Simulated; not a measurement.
# The antisite Al_P in AlPO4 (P3_121) at charge 0, part 2 of 2

Aim: the structure, spin and electronic states of Al_P in AlPO4 (P3_121) with charge 0. The model is a cell of 72 host atoms with 1 P taken out and 1 Al put in.

Plane-wave PAW DFT, PBEsol; relaxation and single points of a defect supercell.

So far: The starting structure; Relaxing the atoms, PBEsol.

**3. Single point on the relaxed structure**

Level of this step: plane-wave PAW DFT, PBEsol; single point of a neutral defect supercell on the structure relaxed with PBEsol.

Defect states can disperse in a cell of this size, so the energy is taken again at a 2×2×2 shifted mesh, on the relaxed structure. This run also reports how far each state near the gap is spread.

The sampling is now a 2×2×2 shifted mesh.

q0.point/input.yaml reads:

```yaml
crystal:
  checkpoint: "../q0.relax_smeared.run"
  host: checkpoint
basis:
  ecutwfc: 420
  xc_grid: 2
hamiltonian:
  xc: pbesol
kpoints:
  mp_grid: { grid: [2, 2, 2], shift: [0.5, 0.5, 0.5] }
scf:
  occupations: { method: fermi_dirac, width: 0.01 }
  max_iter: 60
output:
  forces: true
  eigenvalues: true
  charged_corrections:
    epsilon: [2.41, 2.41, 2.45]
    static_epsilon: 4.71
    defect_position: [0.26634, 0.26634, 0.5]
  eigenstates: { localisation: true }
  populations: true
  band_densities: [{ bands: [v1, v1] }, { bands: [c1, c1] }]
  write_density: true
  write_potential: true
  volumetric_format: npy
checkpoint:
  read: "../q0.relax_smeared.run"
  write: "../q0.point.run"
  compress: false
  write_wavefunctions: false
  write_every: 100000
```

Launch:

```
$ dft run input.yaml --threads 4 --pin off --max-ram 7536MiB --backend cpu --events-out ev --progress --plain --runs-dir out
```

Numbers of over 12 decimals in the logs are rounded to 6 here.

The log of the run:

```text
[...]
crystal.checkpoint: the structure is that of <dir>, a `relax` run, at its step 6: its result, under pbesol at a charge of 0 e; 72 atoms read, 0 with a starting moment; crystal.structure_sha256 for this input is
[...]
Crystal: 72 atoms, lattice volume = 946.487 Å³
Basis set: ecut = 420 eV, 18493 PW (Γ), exchange–correlation on 144×144×150 points (8 copies of the dense FFT grid, shifted against one another)
Bands: 263, of which v1, the nominal top of the filled ones, is band 191 counted from 1 (190 counted from 0)
Symmetry: 1 space group operations
[...]
k-points: 4 of 8 (time reversal used)
[...]
Stability of the state it starts from, as read at its close in the unpolarized treatment: not read negative (Ritz values of 1 − χ₀K, real part plus size of imaginary part, from 1.0 to 1.1, by its mixing steps under no symmetry)
[...]
iter 1 solved again at ethr=1.03e-6 eV; its pass at ethr=3.10e-3 eV (dr2=3.95e-3 eV) is discarded
[...]
SCF iter  22: F=-41945.116383 eV  HF=-41945.116383 eV  |F-HF|=6.99e-8  |Δ(HF+E_count)|=   8.24e-9  Δρ=2.50e-6  dr2=8.22e-8  ethr=2.62e-11  ⟨swp⟩=9.2  Hψ=6452  notcnv=0
SCF 1 converged in 22 iterations: F = -41945.116383 eV  dr2 = 8.22e-8
[...]
SCF converged after 22 iterations
Free energy (F): -41945.116383 eV
[...]
Internal energy: -41945.095953 eV  (E = F + TS)
E sigma→0 (E₀):  -41945.106168 eV
Entropy (-TS):   -0.020430 eV (-0.284 meV/atom)
Fermi energy:    2.114100 eV
[...]
--- Forces (eV/Å), atoms counted from 1 ---
  atom   1  Al     0.02133811    -0.00156461     0.00170752
  atom   2  Al    -0.00128968    -0.00561800     0.00625257
  [... 3 atoms left out ...]
  atom   6  Al     0.01304939     0.00893293     0.00376441
  [... 1 atom left out ...]
  atom   8  O      0.00444362    -0.00621877    -0.00598027
  [... 1 atom left out ...]
  atom  10  O     -0.01085178     0.00207522     0.00564082
  [... 2 atoms left out ...]
  atom  13  O     -0.01125917     0.00479577    -0.00163558
  [... 4 atoms left out ...]
  atom  18  O     -0.00418512    -0.00647657    -0.00339944
  atom  19  Al    -0.00539619     0.00839025     0.01984364
  [... 18 atoms left out ...]
  atom  38  Al    -0.01058171    -0.00613536    -0.00475020
  [... 7 atoms left out ...]
  atom  46  O     -0.00654426     0.00212030    -0.00974172
  [... 26 atoms left out ...]
  max |Σ_I F_I| component: 6.34e-5 eV/Å
--- Band table (eV) ---
[...]
[... further k-points left out ...]
--- Löwdin populations: 72 sites ---
  site symbol       q [e]
     0     Al      1.6123
     1     Al      1.6125
  [... 3 atoms left out ...]
     5     Al      1.6435
  [... 1 atom left out ...]
     7      O      6.7260
  [... 1 atom left out ...]
     9      O      6.7259
  [... 2 atoms left out ...]
    12      O      6.6893
  [... 4 atoms left out ...]
    17      O      6.6897
    18     Al      1.6181
  [... 18 atoms left out ...]
    37     Al      1.6182
  [... 7 atoms left out ...]
    45      O      6.7697
  [... 26 atoms left out ...]
  spilling = 0.014049 (of n_electrons = 382.000000)
--- Band densities, each state counted as filled ---
  window                                       electrons  max residual (eV)  cut levels
  bands: [v1, v1]                               2.000000             4.5e-9           0
  bands: [c1, c1]                               2.000000             2.0e-8           0
```

Run time: 2.1 min. Hardware: 4 threads of Arm Neoverse V1, shared host; peak memory 4.4 GiB.

Reading the cycles: dr2 is the Hartree energy of the density residual (eV), the measure of convergence; HF is the Harris–Foulkes estimate of the energy, which meets the free energy F at convergence.

Under PBEsol at a 2×2×2 shifted mesh the largest force component on this structure is 0.04 eV/Å.

From eigenstates.tsv, first k-point; energies on the run's zero. The participation number counts the atoms that a state is spread over, of 72; bands count from 0.

| spin | band | energy (eV) | occupation | participation | largest share on | share |
| --- | --- | --- | --- | --- | --- | --- |
| both | 186 | 1.812 | 2.00 | 36.6 | O34 | 0.06 |
| both | 187 | 1.848 | 2.00 | 35.3 | O69 | 0.06 |
| both | 188 | 1.883 | 2.00 | 29.9 | O50 | 0.06 |
| both | 189 | 2.030 | 2.00 | 8.2 | O10 | 0.23 |
| both | 190 | 2.099 | 1.65 | 7.9 | O8 | 0.23 |
| both | 191 | 2.125 | 0.51 | 6.9 | O13 | 0.22 |
| both | 192 | 8.422 | 0.00 | 68.0 | O61 | 0.02 |
| both | 193 | 9.088 | 0.00 | 54.9 | O30 | 0.03 |
| both | 194 | 9.122 | 0.00 | 52.5 | O12 | 0.03 |
| both | 195 | 9.266 | 0.00 | 65.7 | O66 | 0.02 |
| both | 196 | 9.715 | 0.00 | 56.7 | O65 | 0.03 |

Valence electrons by atom (Löwdin), nearest atoms first, with the excess over far atoms of the same element, which can also hold differences between inequivalent host sites (the log counts sites from 0):

```
atom  distance from the centre (Å)  electrons  excess
 Al6                          0.14      1.643   0.037
 O13                          1.65      6.689  -0.095
 O18                          1.66      6.690  -0.095
  O8                          1.81      6.726  -0.058
 O10                          1.82      6.726  -0.058
 Al1                          3.12      1.612   0.006
 Al2                          3.12      1.612   0.006
Al19                          3.23      1.618   0.012
```

Electrostatic potential energy in the ac plane at fractional y = 0.266, through the centre, with atoms of Al and P and O within 0.45 Å of it. With pseudopotentials it is smooth inside the atoms' cores, unlike the true potential.

Ten even steps from '0' (-42 eV) to '9' (10 eV), each cell a mean:
```
9999865665799999998656657999
9999986667899999999866678999
9999999889999999999998899999
9999999999999999999999999999
9999999999999998999999999999
7789999999999877899999999998
5568999999998655679999999876
6657899999997566568999999865
6567658999997666577679999875
6788657788864566786457787446
8999876666720279998631143004
9999866776653599998500013237
9999876665799999998610027899
9999987667899999999864478999
9999999889999999999998899999
9999999999999999999999999999
9999999999999988999999999999
7789999999999866899999999998
1258999999987412689999999974
0027899999985000378999999850
0035348999985100454689999851
5676347778721256764577786212
8998876556510389998765564102
9999866775666899998667756557
```
Columns run along a (10.0 Å; values clipped at the 3rd and 97th percentile), rows up along c (11.0 Å). Atoms in or near the plane, at fractional coordinates: Al at (0.00, 0.67), Al at (0.27, 0.00), P at (0.00, 0.17), Al at (0.28, 0.50), O at (0.46, 0.55), O at (0.44, 0.07), Al at (0.51, 0.67), Al at (0.76, 0.00), P at (0.50, 0.17), P at (0.77, 0.50), O at (0.93, 0.55), O at (0.94, 0.06).

Valence density in the ac plane at fractional y = 0.266, through the centre, with atoms of Al and P and O within 0.45 Å of it. It is the smooth field of the valence electrons, not physical close to the nuclei.

Ten steps, logarithmic in the rise over the least value, from '_' (0.0 e/Å³) to '@' (5.8 e/Å³), each cell a mean:
```
..______..::......::------::..______..::......::------::
________..::::----::....____________..::::::::::....____
__..______..::----::..______......____..::::::..________
::--::..____..::::..______..----::....__........____..::
====--::________________..--==++==::..______________..--
==++==::..______________..--==++==--..______________::--
------::::....__________..::------::::....________..::::
....--======--::..__....::::....::--====--::..__....::::
::::--++**##++--::..::--====--::--==**##**==::::--====--
==::--++**##**==----==**####++----==**####++====**##%%**
==::::--==++==--::--**%%@@%%**--::--++****++++**%%@@@@##
--......::--::....--++##%%##==::....--==++----**##%%%%**
..______..::::....::--====--::..__..::========++++++==--
________..::------::::......________..--==++++==--::....
________..::------::..______________..::--====--..______
::::..____..::::::..____..::----::..__....::::..____....
====--..____......____..::==++++==::..____________..::--
**++==::..____________..--++****++--..____________..--++
****++--::::..________::--++****++--::::..________::--++
====++++++++--..____..--========++++++==--..____..--====
++==**##%%##++--..::--++****++==**######++::..::--++****
**==++##%%##**--::==**%%@@%%**==++**####++--::==**%%@@%%
++----==++++==::::==##@@@@%%++----==++++==::::==##@@@@%%
--::..::----::....--++**##**--....::::--::....--++####**
```
Columns run along a (10.0 Å), rows up along c (11.0 Å). Atoms in or near the plane, at fractional coordinates: Al at (0.00, 0.67), Al at (0.27, 0.00), P at (0.00, 0.17), Al at (0.28, 0.50), O at (0.46, 0.55), O at (0.44, 0.07), Al at (0.51, 0.67), Al at (0.76, 0.00), P at (0.50, 0.17), P at (0.77, 0.50), O at (0.93, 0.55), O at (0.94, 0.06).

From the caveats of place-levels on the PBEsol run of this state at a 2×2×2 shifted mesh, each cut to its opening words:

- charge 0: its displacements don't fall off away from the defect: farther atoms stand 0.072 Å off the host's places

**4. Results**

```yaml
charge: 0
total_moment: none, the run has no spin polarisation
energy_over_the_lowest_state_of_this_charge_uncorrected: 0.30 eV
energy_gained_in_the_first_finished_relaxation_of_this_state_as_set_up: 4.81 eV, from the randomly displaced start
largest_displacement_from_the_ideal_sites: 0.30 Å
neighbours_of_al6: O 1.73, O 1.73, O 1.74, O 1.74, Al 3.18, Al 3.19, Al 3.19, Al 3.19 Å
move_of_al6_off_its_site: 0.14 Å
states_at_the_filling_edge: filled in part
```

At charge 0 the cell relaxes by 4.81 eV from its start (a figure that depends in part on that start) in its first finished relaxation; after the last one (PBEsol) atoms stand up to 0.30 Å from the ideal sites. place-levels (PBEsol) holds charge 0 at 2 μB (lowest) and 0 μB (0.30 eV over the lowest), and puts (0/−1) at 0.93 eV above the valence top, with a gap of 5.66 eV. Another run of this charge, with another spin or start, lies 0.30 eV lower under PBEsol at a 2×2×2 shifted mesh, so this is not the ground state. The energy fell by 4.805 eV from the randomly displaced start; against the sites as typed, O10 ends farthest off, by 0.30 Å, once the mean shift is taken out. Under PBEsol at a 2×2×2 shifted mesh, some levels at the filling edge are filled in part, under a smearing of 0.01 eV. Fixed occupations did not converge here, and a width of 0.01 eV did. What this leaves open: PBEsol makes the gap too small and tends to spread out bound carriers.

[Logs are printed without paths, hosts, clocks, repeated set-up lines and the standing remarks that a program may print on its own settings, such as how far it seeks lower states.]

[Hosts, paths, dates, database ids (printed as entryN), source tags and the programs' standing remarks are cut or masked in the printed files.]

[A defect's name tells the site on which it was built; relaxed atoms can leave that site.]

[For some hosts the program warned that the k-mesh of the response run may be too coarse for force constants and the static dielectric constant; such warnings are not shown here.]
